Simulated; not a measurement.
# Collinear magnetic orders of GaFe3

Does GaFe3 prefer parallel or opposed moments?

Program: an electronic-structure code. Level of theory: PBEsol; plane-wave spin-polarised DFT, collinear, PAW, self-consistent single point; PAW set soft_1. Results are calculated unless marked as measured.

Report form: the programs' logs are mostly left out.

## Step 1: The structure

Symmetry: Pm-3m, No. 221, cubic system. Conventional cell: a = 3.701 Å, b = 3.701 Å, c = 3.701 Å, α = 90.00°, β = 90.00°, γ = 90.00°. Nearest to Ga lie 12 Fe at 2.62 Å. Nearest to Fe lie 4 Ga at 2.62 Å and 8 Fe at 2.62 Å. Farther neighbours are not listed.

Structure file:

```cif
data_structure
_symmetry_space_group_name_H-M 'Pm-3m'
_symmetry_Int_Tables_number 221
_cell_length_a 3.7010
_cell_length_b 3.7010
_cell_length_c 3.7010
_cell_angle_alpha 90.000
_cell_angle_beta 90.000
_cell_angle_gamma 90.000
_cell_volume 50.69
loop_
_atom_site_label
_atom_site_type_symbol
_atom_site_symmetry_multiplicity
_atom_site_Wyckoff_symbol
_atom_site_fract_x
_atom_site_fract_y
_atom_site_fract_z
_atom_site_occupancy
Ga1 Ga 1 a 0.00000 0.00000 0.00000 1
Fe1 Fe 3 c 0.00000 0.50000 0.50000 1
```

## Step 2: Order 1, typed as ferro +++

The first start has every moment pointing the same way.

input.yaml

```yaml
crystal:
  lattice:
    - [3.701, 0.0, 0.0]
    - [0.0, 3.701, 0.0]
    - [0.0, 0.0, 3.701]
  atoms:
    - { symbol: Ga, position: [0.0, 0.0, 0.0] }
    - { symbol: Fe, position: [0.0, 0.5, 0.5], spin: 2.8 }
    - { symbol: Fe, position: [0.5, 0.0, 0.5], spin: 2.8 }
    - { symbol: Fe, position: [0.5, 0.5, 0.0], spin: 2.8 }
magnetization:
  spin_polarized: true
kpoints:
  mp_grid: { grid: [10, 10, 10] }
hamiltonian:
  xc: pbesol
  pseudopotentials: { kind: paw, paw: { folder: soft_1 }, xc_functional: pbe }
scf:
  occupations: { method: fermi_dirac, width: 0.1 }
  lower_state_search: "off"
checkpoint:
  write: ground.run
  compress: false
  write_wavefunctions: false
  write_every: 100000
```

Launch:

```
$ dft run input.yaml --threads 4 --pin off --max-ram 8192MiB --backend cpu --events-out ev --progress --plain --runs-dir out
```

Wall time 2.6 s (4 threads of Intel Xeon 6975P-C (Granite Rapids), shared host); peak memory 0.51 GiB.

Site moment by atom:

| atom | site moment (μB) |
| --- | --- |
| Ga1 | -0.11 |
| Fe2 | 2.41 |
| Fe3 | 2.41 |
| Fe4 | 2.41 |

The run ends ferromagnetic, with moments up to 2.41 μB.

## Step 3: Start 2: ferri ++−

Now an order with opposed moments, at the same cutoff and smearing.

Changes to input.yaml since step 2:

```diff
@@ -9,3 +9,3 @@
     - { symbol: Fe, position: [0.5, 0.0, 0.5], spin: 2.8 }
-    - { symbol: Fe, position: [0.5, 0.5, 0.0], spin: 2.8 }
+    - { symbol: Fe, position: [0.5, 0.5, 0.0], spin: -2.8 }
 magnetization:
```

Elapsed: 9.5 s, on 4 threads; peak memory 0.68 GiB.

Site moment by atom:

| atom | site moment (μB) |
| --- | --- |
| Ga1 | -0.02 |
| Fe2 | 2.15 |
| Fe3 | 2.15 |
| Fe4 | -2.10 |

The run ends ferrimagnetic, with moments up to 2.15 μB, 179 meV an atom above the first run in free energy.

## Step 4: Run 3 (antiferro q=(1/2,1/2,1/2) +−+−+−)

Wavevectors q are in fractions of the reciprocal vectors of the first cell as typed.

The cell is doubled to 8 atoms to hold this order.

input.yaml, the sections that differ from step 3:

```yaml
crystal:
  lattice:
    - [7.402, 0.0, 0.0]
    - [3.701, 3.701, 0.0]
    - [3.701, 0.0, 3.701]
  atoms:
    - { symbol: Ga, position: [0.0, 0.0, 0.0] }
    - { symbol: Ga, position: [0.5, 0.0, 0.0] }
    - { symbol: Fe, position: [0.5, 0.5, 0.5], spin: 2.8 }
    - { symbol: Fe, position: [0.0, 0.5, 0.5], spin: -2.8 }
    - { symbol: Fe, position: [0.0, 0.0, 0.5], spin: 2.8 }
    - { symbol: Fe, position: [0.5, 0.0, 0.5], spin: -2.8 }
    - { symbol: Fe, position: [0.0, 0.5, 0.0], spin: 2.8 }
    - { symbol: Fe, position: [0.5, 0.5, 0.0], spin: -2.8 }
kpoints:
  mp_grid: { grid: [5, 10, 10] }
# magnetization, hamiltonian, scf, checkpoint: as in step 3
```

Wall time 6.8 s (4 threads); peak memory 0.95 GiB; 26 s of CPU time.

Site moment by atom:

| atom | site moment (μB) |
| --- | --- |
| Ga1 | 0.01 |
| Ga2 | -0.01 |
| Fe3 | 2.06 |
| Fe4 | -2.06 |
| Fe5 | 2.06 |
| Fe6 | -2.06 |
| Fe7 | 2.06 |
| Fe8 | -2.06 |

The run ends antiferromagnetic, with moments up to 2.06 μB, 163 meV an atom above the first run in free energy.

## Step 5: Start 4: antiferro q=(0,1/2,1/2) +−+−+−

A self-consistent run from these starting moments shows which magnetic state they lead to.

The cell is doubled to 8 atoms to hold this order.

This run holds the same structure in another cell (a 7.402 → 3.701 Å, b 5.234 → 7.402 Å, α 60.0 → 45.0°, β 45.0 → 90.0°, γ 45.0 → 90.0°).

input.yaml, the sections that differ from step 4:

```yaml
crystal:
  lattice:
    - [3.701, 0.0, 0.0]
    - [0.0, 7.402, 0.0]
    - [0.0, 3.701, 3.701]
  atoms:
    - { symbol: Ga, position: [0.0, 0.0, 0.0] }
    - { symbol: Ga, position: [0.0, 0.5, 0.0] }
    - { symbol: Fe, position: [0.0, 0.0, 0.5], spin: 2.8 }
    - { symbol: Fe, position: [0.0, 0.5, 0.5], spin: -2.8 }
    - { symbol: Fe, position: [0.5, 0.75, 0.5], spin: 2.8 }
    - { symbol: Fe, position: [0.5, 0.25, 0.5], spin: -2.8 }
    - { symbol: Fe, position: [0.5, 0.25, 0.0], spin: 2.8 }
    - { symbol: Fe, position: [0.5, 0.75, 0.0], spin: -2.8 }
kpoints:
  mp_grid: { grid: [10, 5, 10] }
# magnetization, hamiltonian, scf, checkpoint: as in step 4
```

The job ended after 22 s (4 threads; peak memory 1.3 GiB; 87 s of CPU time).

The run ends antiferromagnetic, with moments up to 2.24 μB, 139 meV an atom above the first run in free energy.

## Step 6: Run 5 (antiferro q=(0,0,1/2) +−−++−)

This order needs a doubled cell of 8 atoms.

This run holds the same structure in another cell (b 7.402 → 3.701 Å, c 5.234 → 7.402 Å, α 45.0 → 90.0°).

input.yaml, the sections that differ from step 5:

```yaml
crystal:
  lattice:
    - [3.701, 0.0, 0.0]
    - [0.0, 3.701, 0.0]
    - [0.0, 0.0, 7.402]
  atoms:
    - { symbol: Ga, position: [0.0, 0.0, 0.0] }
    - { symbol: Ga, position: [0.0, 0.0, 0.5] }
    - { symbol: Fe, position: [0.0, 0.5, 0.25], spin: 2.8 }
    - { symbol: Fe, position: [0.0, 0.5, 0.75], spin: -2.8 }
    - { symbol: Fe, position: [0.5, 0.0, 0.25], spin: -2.8 }
    - { symbol: Fe, position: [0.5, 0.0, 0.75], spin: 2.8 }
    - { symbol: Fe, position: [0.5, 0.5, 0.0], spin: 2.8 }
    - { symbol: Fe, position: [0.5, 0.5, 0.5], spin: -2.8 }
kpoints:
  mp_grid: { grid: [10, 10, 5] }
# magnetization, hamiltonian, scf, checkpoint: as in step 5
```

Elapsed: 12 s, on 4 threads; peak memory 0.92 GiB; 48 s of CPU time.

The run ends antiferromagnetic, with moments up to 2.20 μB, 170 meV an atom above the first run in free energy.

## Step 7: Ranking

Lowest of the starts tried; no proof of the ground state. Ranking, by row:

| typed order | final state | order kept | energy over the lowest (meV an atom) | energy (meV a magnetic atom) | largest moment (μB) | net moment (μB a cell) | atoms |
| --- | --- | --- | --- | --- | --- | --- | --- |
| ferro +++ | ferromagnetic | yes | 0 | 0 | 2.411 | 7.035 | 4 |
| antiferro q=(0,1/2,1/2) +-+-+- | antiferromagnetic | yes | 138.7 | 184.9 | 2.244 | 0 | 8 |
| antiferro q=(1/2,1/2,1/2) +-+-+- | antiferromagnetic | yes | 162.6 | 216.8 | 2.06 | 0 | 8 |
| antiferro q=(0,0,1/2) +--++- | antiferromagnetic | yes | 170.4 | 227.2 | 2.203 | 0 | 8 |
| ferri ++- | ferrimagnetic | yes | 179.4 | 239.2 | 2.152 | 2.158 | 4 |

## Step 8: Do the couplings give these energies?

Couplings from a run on the lowest state (constrained moments), the nearest shells, then any above a tenth of the largest J:

| pair | distance (Å) | mean J (meV) | range within the shell (meV) |
| --- | --- | --- | --- |
| Fe–Fe | 2.62 | 21.2 | 0 |
| Fe–Fe | 3.70 | 6.95 | 6.8 |
| Fe–Fe | 4.53 | -1.74 | 0 |
| Fe–Fe | 5.23 | -0.0212 | 3.3 |
| Fe–Fe | 5.85 | 0.328 | 0 |
| Fe–Fe | 6.41 | -1.52 | 0 |
| Fe–Fe | 6.92 | 0.182 | 0 |
| Fe–Fe | 7.40 | 0.356 | 0.73 |

With E = −Σ J e·e over ordered pairs, summed pair by pair out to 7.85 Å, the orders cost (meV a magnetic atom):

| typed order | self-consistent | from the couplings |
| --- | --- | --- |
| ferro +++ | 0.0 | 0.0 |
| antiferro q=(0,1/2,1/2) +-+-+- | 184.9 | 211.7 |
| antiferro q=(1/2,1/2,1/2) +-+-+- | 216.8 | 215.6 |
| antiferro q=(0,0,1/2) +--++- | 227.2 | 226.4 |
| ferri ++- | 239.2 | 208.6 |

## Step 9: Summary of results

```json
{
  "lowest state found": "ferromagnetic (typed ferro +++)",
  "largest site moment in that state": "2.41 μB",
  "net moment a cell in that state": "7.04 μB",
  "next state": "antiferromagnetic, 185 meV a magnetic atom higher"
}
```

In words: Of the runs that finished, the ferromagnetic state from the start «ferro +++» lies lowest, with moments up to 2.41 μB, 185 meV a magnetic atom below the next, an antiferromagnetic state. The couplings rank the orders otherwise than the self-consistent runs; why was not tested.

What this leaves open: Only free energies at a smearing of 0.1 eV are compared; with states at the Fermi level the differences shift at zero width. Only 5 distinct end states were reached, which is no proof of the ground state: further patterns and wavevectors are not in the ranking. The cell is a database entry; whether it is the phase that this substance takes at low temperature was not checked, so the results belong to this structure alone. The program's own search for lower states was off in the run that this rests on.

[Logs and program files are shortened in this print: banners, set-up blocks, solver, clock and traceback lines can be left out without a mark of their own.]

[Logs are printed without paths, hosts, clocks, repeated set-up lines and the standing remarks that a program may print on its own settings, such as how far it seeks lower states.]

[Hosts, paths, dates, database ids (printed as entryN), source tags and the programs' standing remarks are cut or masked in the printed files.]

[Where a cell is said to come from a database of computed structures, the database is the Materials Project.]
